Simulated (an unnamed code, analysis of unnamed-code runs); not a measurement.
# V_Li (0) in a 54-atom cell of LiBr (Fm-3m), part 2 of 2

Aim: the structure, spin and electronic states of V_Li in LiBr (Fm-3m) with charge 0. The model is a cell of 54 host atoms with 1 Li taken out.

unnamed code; plane-wave PAW DFT, PBE; relaxation and single points of a defect supercell.

So far: Set-up; Relaxation, PBE.

## Step 3: Levels and charges at this geometry

Level of this step: plane-wave PAW DFT, PBE; single point of a neutral defect supercell on the structure relaxed with PBE (unnamed code).

Defect states can disperse in a cell of this size, so the energy is taken again at a 2×2×2 shifted mesh, on the relaxed structure. This run also reports how far each state near the gap is spread, and the spin density at the nuclei.

The sampling is now a 2×2×2 shifted mesh.

q0_M1.point/input.yaml

```yaml
crystal:
  checkpoint: "../q0_M1.relax_smeared.run"
  host: checkpoint
basis:
  ecutwfc: 420
  xc_grid: 2
hamiltonian:
  xc: pbe
kpoints:
  mp_grid: { grid: [2, 2, 2], shift: [0.5, 0.5, 0.5] }
magnetization:
  spin_polarized: true
  initial_magnetization: 1
  spin_locking: { lock_magnetization: hard }
scf:
  occupations: { method: fermi_dirac, width: 0.01 }
  max_iter: 80
output:
  forces: true
  eigenvalues: true
  charged_corrections:
    epsilon: 3.56
    static_epsilon: 12.63
    defect_position: [0.666667, 0.666667, 0.333333]
  eigenstates: { localisation: true }
  populations: true
  efg: {}
  band_densities: [{ bands: [v1, v1] }, { bands: [c1, c1] }]
  write_density: true
  write_potential: true
  volumetric_format: npy
  elf: true
checkpoint:
  read: "../q0_M1.relax_smeared.run"
  write: "../q0_M1.point.run"
  compress: false
  write_wavefunctions: false
  write_every: 100000
```

On the command line:

```console
$ dft run input.yaml --threads 4 --pin off --max-ram 7536MiB --backend cpu --events-out ev --progress --plain --runs-dir out
```

Numbers of over 12 decimals in the logs are rounded to 6 here.

Log:

```text
[...]
crystal.checkpoint: the structure is that of <dir>, a `relax` run, at its step 4: its result, under pbe at a charge of 0 e; 53 atoms read, 0 with a starting moment; crystal.structure_sha256 for this input is
[...]
Crystal: 53 atoms, lattice volume = 1128.480 Å³
Basis set: ecut = 420 eV, 22123 PW (Γ), exchange–correlation on 160×160×160 points (8 copies of the dense FFT grid, shifted against one another)
Bands: 187, of which v1, the nominal top of the filled ones, is band 134 counted from 1 (133 counted from 0)
Symmetry: 1 space group operations
[...]
k-points: 4 of 8 (time reversal used)
[...]
Starting moments: Σ|m| = 1 μB on 53 of 53 sites; this step starts from the density that it was given
[...]
SCF iter   1: F=—  HF=-80547.230495 eV  |F-HF|=—  |Δ(HF+E_count)|=         —  Δρ=1.06e-3 (↑7.12e-4 ↓1.06e-3)  dr2=5.20e-2  dr2_m=1.60e-3  M=1.000 μB ∫|m|=1.034 μB  β_m=0.30  ethr=1.27e-5  ⟨swp⟩=13.0  Hψ=15693  notcnv=0  defer=100
eigensolver tolerance schedule calibrated: the retry pair's looser diagonalisation under-reported the residual by θ = 0.35 (0.15/decade); [...]
[...]
SCF iter   2: F=—  HF=-80547.221698 eV  |F-HF|=—  |Δ(HF+E_count)|=   8.80e-3  Δρ=7.15e-4 (↑4.53e-4 ↓7.15e-4)  dr2=2.18e-2  dr2_m=8.50e-4  M=1.000 μB ∫|m|=1.035 μB  β_m=0.57  ethr=9.13e-6  ⟨swp⟩=3.0  Hψ=2510  notcnv=0  defer=274
[...]
SCF iter  10: F=-80547.218622 eV  HF=-80547.218622 eV  |F-HF|=4.51e-10  |Δ(HF+E_count)|=   7.47e-9  Δρ=2.10e-7 (↑1.23e-7 ↓2.10e-7)  dr2=2.19e-9  dr2_m=1.01e-10  M=1.000 μB ∫|m|=1.038 μB  ethr=1.22e-12  ⟨swp⟩=7.0  Hψ=6638  notcnv=0
SCF 1 converged in 10 iterations: F = -80547.218622 eV  dr2 = 2.19e-9
[...]
SCF converged after 10 iterations
Stability checked in part: among states of this total moment the steps that led to this state did not find it unstable. No probe was made; neither looks for a lower state of another moment (fixed_total_moment; see scf.lower_state_search)
Magnetization: 1.0000 μB (134.0000 up, 133.0000 down)
Absolute magnetization: 1.0316 μB (∫|ρ↑−ρ↓|, with the PAW one-centre terms)
[...]
Per-site moments (μB) at R_I (Å): [(0.000828634, 1.089946), (0.030610, 1.131325), (0.000120854, 1.129756), [... 50 left out ...]
Free energy (F): -80547.218622 eV
[...]
Internal energy: -80547.212421 eV  (E = F + TS)
E sigma→0 (E₀):  -80547.215521 eV
Entropy (-TS):   -0.006201 eV (-0.117 meV/atom)
Fermi energy:    1.916410 (↑ 4.511736, ↓ 1.914814) eV
[...]
--- Forces (eV/Å), atoms counted from 1 ---
  atom   1  Li     0.01136103     0.00751632     0.01212399
  atom   2  Br    -0.00299840    -0.00620518     0.00329769
  [... 10 atoms left out ...]
  atom  13  Li     0.00725952     0.00503428    -0.00854330
  [... 7 atoms left out ...]
  atom  21  Li    -0.01025229     0.00356969     0.00032747
  [... 6 atoms left out ...]
  atom  28  Br     0.00054475     0.00621311     0.03109306
  [... 3 atoms left out ...]
  atom  32  Br     0.00921256     0.03796422     0.00168745
  [... 1 atom left out ...]
  atom  34  Br    -0.03964801    -0.00343175    -0.00477333
  [... 2 atoms left out ...]
  atom  37  Li     0.00300891     0.00325586    -0.00719340
  [... 6 atoms left out ...]
  atom  44  Br     0.03899012     0.00393111     0.00635584
  [... 1 atom left out ...]
  atom  46  Br    -0.00079874    -0.03840749    -0.00552677
  [... 2 atoms left out ...]
  atom  49  Li    -0.00660633     0.00233023    -0.00281571
  atom  50  Br    -0.00939560    -0.00303559    -0.03574738
  [... 3 atoms left out ...]
  max |Σ_I F_I| component: 5.25e-6 eV/Å
--- PAW observables at the nuclei: V_zz in 10²¹ V/m², potentials from the cell's mean, atoms counted from 1 ---
  [... 24 lines on atoms farther from the defect left out ...]
  atom  13  Li V_zz =    -0.007408   η = 0.9996   by run symmetry: allowed
            electrostatic potential = -165.640906 V   contact ρ = 94.268667 e/Å³   contact ρ_s (e/Å³): all electrons -0.001567, valence -0.001554
  [... 14 lines on atoms farther from the defect left out ...]
  atom  21  Li V_zz =    -0.007157   η = 0.9394   by run symmetry: allowed
[...]
atom  28  Br V_zz =    -3.901934   η = 0.0478   by run symmetry: allowed
[...]
atom  32  Br V_zz =    -4.058808   η = 0.1228   by run symmetry: allowed
[...]
atom  34  Br V_zz =    -4.021612   η = 0.1909   by run symmetry: allowed
[...]
atom  37  Li V_zz =    +0.008087   η = 0.9758   by run symmetry: allowed
[...]
atom  44  Br V_zz =    -3.971184   η = 0.1332   by run symmetry: allowed
[...]
atom  46  Br V_zz =    -3.967617   η = 0.1970   by run symmetry: allowed
[...]
atom  49  Li V_zz =    +0.008992   η = 0.9454   by run symmetry: allowed
[...]
atom  50  Br V_zz =    -4.071115   η = 0.1742   by run symmetry: allowed
[...]
--- Band table (eV; the first three rows and the last of 8) ---
[...]
[... further k-points left out ...]
--- Löwdin populations: 53 sites ---
  site symbol       q [e]    m [muB]
     0     Li      2.3831    -0.0006
     1     Br      7.5334     0.0390
  [... 10 atoms left out ...]
    12     Li      2.3777    -0.0007
  [... 7 atoms left out ...]
    20     Li      2.3779    -0.0007
  [... 6 atoms left out ...]
    27     Br      7.5135     0.0769
  [... 3 atoms left out ...]
    31     Br      7.5186     0.0685
  [... 1 atom left out ...]
    33     Br      7.5210     0.0650
  [... 2 atoms left out ...]
    36     Li      2.3778    -0.0007
  [... 6 atoms left out ...]
    43     Br      7.5163     0.0722
  [... 1 atom left out ...]
    45     Br      7.5192     0.0678
  [... 2 atoms left out ...]
    48     Li      2.3781    -0.0007
    49     Br      7.5219     0.0637
  [... 3 atoms left out ...]
  spilling = 0.006367 (of n_electrons = 267.000000)
--- Band densities, each state counted as filled ---
  window                                       electrons  max residual (eV)  cut levels
  bands: [v1, v1]                    1.000000 + 1.000000             4.5e-8           1
  bands: [c1, c1]                    1.000000 + 1.000000             1.2e-4           0
```

Wall time 2.7 min (4 threads of Arm Neoverse V2, shared host); peak memory 4.3 GiB; 10 min of CPU time.

Under PBE at a 2×2×2 shifted mesh the largest force component on this structure is 0.04 eV/Å.

From eigenstates.tsv, first k-point; energies on the run's zero. The participation number counts the atoms that a state is spread over, of 53; bands count from 0.

```csv
spin,band,energy (eV),occupation,participation,largest share on,share
down,126,1.691,1.00,18.3,Br28,0.10
down,127,1.729,1.00,26.7,Br22,0.05
down,128,1.765,1.00,17.7,Br6,0.15
down,129,1.768,1.00,17.5,Br6,0.15
down,130,1.851,1.00,14.1,Br34,0.12
down,131,1.853,1.00,13.9,Br50,0.17
down,132,1.923,0.30,25.2,Br32,0.07
down,133,1.925,0.27,24.3,Br28,0.09
down,134,7.132,0.00,51.6,Li31,0.02
down,135,7.648,0.00,51.5,Li31,0.02
down,136,7.900,0.00,49.4,Li5,0.03
up,128,1.734,1.00,18.2,Br6,0.15
up,129,1.737,1.00,18.0,Br6,0.15
up,130,1.790,1.00,16.2,Br44,0.12
up,131,1.791,1.00,16.1,Br50,0.14
up,132,1.877,1.00,28.4,Br34,0.06
up,133,1.877,1.00,28.2,Br28,0.06
up,134,7.127,0.00,51.6,Li31,0.02
up,135,7.645,0.00,51.5,Li31,0.02
up,136,7.896,0.00,49.5,Li5,0.03
up,137,8.020,0.00,47.1,Li5,0.03
up,138,8.020,0.00,47.2,Br36,0.03
```

Löwdin populations of the atoms near the centre, and their excess over far atoms of the same element, which can also hold differences between inequivalent host sites (the log counts sites from 0):

| atom | distance from the centre (Å) | electrons | excess |
| --- | --- | --- | --- |
| Br32 | 2.84 | 7.519 | -0.019 |
| Br44 | 2.84 | 7.516 | -0.021 |
| Br28 | 2.84 | 7.514 | -0.024 |
| Br50 | 2.85 | 7.522 | -0.016 |
| Br46 | 2.85 | 7.519 | -0.019 |
| Br34 | 2.85 | 7.521 | -0.017 |
| Li37 | 3.82 | 2.378 | -0.002 |
| Li13 | 3.82 | 2.378 | -0.002 |

The largest moments in the atoms' spheres: Br28 0.06, Br44 0.05, Br32 0.05, Br46 0.05, Br34 0.05, Br50 0.05 μB.

Isotropic hyperfine couplings from the contact spin densities (Fermi contact term with core polarisation, no dipolar part), the largest:

```csv
atom,isotope,distance from the centre (Å),contact spin density (e/Å³),A (MHz)
Br28,79Br,2.84,-0.0276,-4.6
Br44,79Br,2.84,-0.0259,-4.3
Br46,79Br,2.85,-0.0247,-4.1
Br32,79Br,2.84,-0.0246,-4.1
Br34,79Br,2.85,-0.0236,-3.9
Br50,79Br,2.85,-0.0230,-3.8
Br12,79Br,6.15,-0.0168,-2.8
Br24,79Br,6.15,-0.0162,-2.7
Br2,79Br,6.15,-0.0159,-2.6
Br4,79Br,6.15,-0.0152,-2.5
```

Spin density in the ac plane at fractional y = 0.667, through the centre, with atoms of Li within 0.45 Å of it.

Values in units of 1e-4 e/Å³, 13 rows by 16 columns, each cell a mean:
```
 0.1  0.3  0.6  0.5 -0.2 -0.3 -0.1  0.0  0.7  0.4 -0.2  0.1 -0.2  0.2  0.3 -0.4
 0.2  0.6  0.1  1.3  0.9 -0.4  0.2  0.0  0.8  1.5  0.0  0.2  0.2  0.7  2.1  0.4
-0.1  1.4  0.5  0.1  0.7 -0.1  1.3  1.5  0.1  0.3 -0.2  0.5  1.4  0.0  0.2  0.0
-0.5  0.2  1.0  0.6  0.4 -0.2  0.0  0.7  0.1  0.0 -0.1  0.0  1.0  0.5 -0.1 -0.1
-0.3 -0.3 -0.1  0.1 -0.3 -0.6 -0.4 -0.4  0.2 -0.1 -0.6 -0.3 -0.4 -0.1  0.0 -0.3
-0.2 -0.1  0.6  2.2  0.7 -0.7 -0.5 -0.2  3.0  3.4 -0.3 -0.2 -0.2  1.0  2.4  0.4
 0.0  1.0  0.0  0.5  0.4 -0.5  1.8  2.1  1.6  3.1  0.8  2.2  3.1 -0.1  0.7  0.2
-0.2  1.4  1.1  0.3  0.0 -0.4  1.6  4.9  3.0  0.8  0.2  1.7  5.4  2.6 -0.1 -0.3
-0.4  0.0 -0.2 -0.1 -0.1 -0.5 -0.6 -0.1  0.9  0.3 -0.2 -0.1  0.7  0.6 -0.5 -0.4
-0.2  0.1  0.4  1.2  0.6 -0.4 -0.1  0.5  4.4  3.8  0.4  0.4  1.0  3.2  2.9  0.2
-0.4  0.6  0.0  0.6  0.9 -0.4  0.6  0.0  1.6  4.4  1.1  2.0  2.6  1.4  2.6  0.8
-0.4  1.7  1.6  0.1  0.0 -0.3  1.5  2.2  0.1  0.0 -0.5  1.2  4.5  1.3 -0.5 -0.4
-0.5  0.0  0.3 -0.1 -0.2 -0.3 -0.1  0.3 -0.1 -0.3 -0.4 -0.4  0.4  0.1 -0.5 -0.4
```
Columns run along a (11.7 Å), rows up along c (11.7 Å). Atoms in or near the plane, at fractional coordinates: Li at (0.99, 0.01), Li at (0.99, 0.33), Li at (0.00, 0.67), Li at (0.33, 0.00), Li at (0.34, 0.33), Li at (0.34, 0.66), Li at (0.67, 0.01), Li at (0.67, 0.66).

Electrostatic potential energy in the ac plane at fractional y = 0.667, through the centre, with atoms of Li within 0.45 Å of it. With pseudopotentials it is smooth inside the atoms' cores, unlike the true potential.

Values in eV, 13 rows by 16 columns, each cell a mean:
```
-11   2   7   7   2 -12  -5   6   7   6  -5  -9   4   7   6  -2
  6   6   7   7   7   6   5   7   7   7   7   6   6   7   7   7
  7   7   7   7   6   7   7   7   7   6   6   7   7   7   6   6
 -4   6   7   6  -3  -7   4   7   6   0  -9   2   7   7   3  -9
-19   0   7   7  -1 -20  -9   6   7   2 -17 -14   4   7   5  -9
  3   4   7   7   7   3   2   6   8   7   4   1   5   7   7   6
  7   7   7   7   7   7   7   8   8   9   8   8   7   7   7   7
  3   7   7   6   0  -1   6   8   9   9   9   9   8   7   4  -2
-17   3   7   6  -5 -22  -6   7   8   9   9   9   9   8   4 -16
 -5   3   7   7   6  -2  -2   5   8   9   9   9   9   8   7   3
  7   7   7   7   7   7   6   7   7   7   8   9   9   8   7   7
  6   7   7   6   4   5   7   7   7   4   3   6   8   7   5   3
-12   5   7   5  -8 -17   1   7   7  -1 -19  -7   6   7   3 -17
```
Columns run along a (11.7 Å; values clipped at the 3rd and 97th percentile), rows up along c (11.7 Å). Atoms in or near the plane, at fractional coordinates: Li at (0.99, 0.01), Li at (0.99, 0.33), Li at (0.00, 0.67), Li at (0.33, 0.00), Li at (0.34, 0.33), Li at (0.34, 0.66), Li at (0.67, 0.01), Li at (0.67, 0.66).

ELF in the ac plane at fractional y = 0.667, through the centre, with atoms of Li within 0.45 Å of it. It is the smooth field of the valence electrons, not physical close to the nuclei.

Ten even steps from '0' (0.04 × 1e-1) to '9' (9.88 × 1e-1), each cell a mean:
```
860000100048710001000377100010004
000012222001100122220000001122100
000001233100000012331000000123310
011110122100111001221001111012210
012321001100123210011001232100110
002332100000023321000000233210000
200111100032001111001310011110025
950000000299500000004994000000039
871000000059920000000698100000004
000012221001200012210011001122100
000001233100000012321000000123310
012110122100111000121000111012210
012321001100123210000000232100110
002332100000013320000000123210000
100111100143001110000000001110024
940000000299600000000000000000059
970000000048820000000000000000015
100012222000100012210000000122100
000001233100000012321000000023210
011110122100111101221000110012210
012321001100123210011000222100110
002332100000023321000000123210000
300111100242001111002530011110036
940000000399500000003996000000059
```
Columns run along a (11.7 Å), rows up along c (11.7 Å). Atoms in or near the plane, at fractional coordinates: Li at (0.99, 0.01), Li at (0.99, 0.33), Li at (0.00, 0.67), Li at (0.33, 0.00), Li at (0.34, 0.33), Li at (0.34, 0.66), Li at (0.67, 0.01), Li at (0.67, 0.66).

From the caveats of place-levels on the PBE run of this state at a 2×2×2 shifted mesh, each cut to its opening words:

- charge 0 (1 μB): its alignment with the host at atomic sites is doubtful: the cell is too small to show whether the defect's potential has decayed: take a larger one

## Step 4: What came out

| Quantity | Value |
| --- | --- |
| charge | 0 |
| total moment | 1.00 μB, locked in the input |
| energy gained in the first finished relaxation of this state as set up | 0.22 eV, from the randomly displaced start |
| largest displacement from the ideal sites | 0.09 Å |
| atoms nearest to the centre | Br 2.84, Br 2.84, Br 2.84, Br 2.85, Br 2.85, Br 2.85 Å |
| states at the filling edge | filled in part |
| largest moment in an atom's sphere | 0.06 μB on Br28; 1 other comes within a tenth of that |

What this shows: At charge 0 the cell relaxes by 0.22 eV from its start (a figure that depends in part on that start) in its first finished relaxation; after the last one (PBE) atoms stand up to 0.09 Å from the ideal sites. place-levels (PBE) holds charge 0 at 1 μB, and puts (0/−1) at 0.18 eV above the valence top, with a gap of 4.91 eV. The energy fell by 0.224 eV from the randomly displaced start; against the sites as typed, Br50 ends farthest off, by 0.09 Å, once the mean shift is taken out. Under PBE at a 2×2×2 shifted mesh, some levels at the filling edge are filled in part, under a smearing of 0.01 eV. Under PBE the spin or a carrier reads as spread out; as far as it is, those hyperfine couplings shrink as the cell grows and aren't those of a centre alone. What this leaves open: PBE makes the gap too small and tends to spread out bound carriers.

[Logs are printed without paths, hosts, clocks, repeated set-up lines and the standing remarks that a program may print on its own settings, such as how far it seeks lower states.]

[Hosts, paths, dates, database ids (printed as entryN), source tags and the programs' standing remarks are cut or masked in the printed files.]

[A defect's name tells the site on which it was built; relaxed atoms can leave that site.]

[For some hosts the program warned that the k-mesh of the response run may be too coarse for force constants and the static dielectric constant; such warnings are not shown here.]
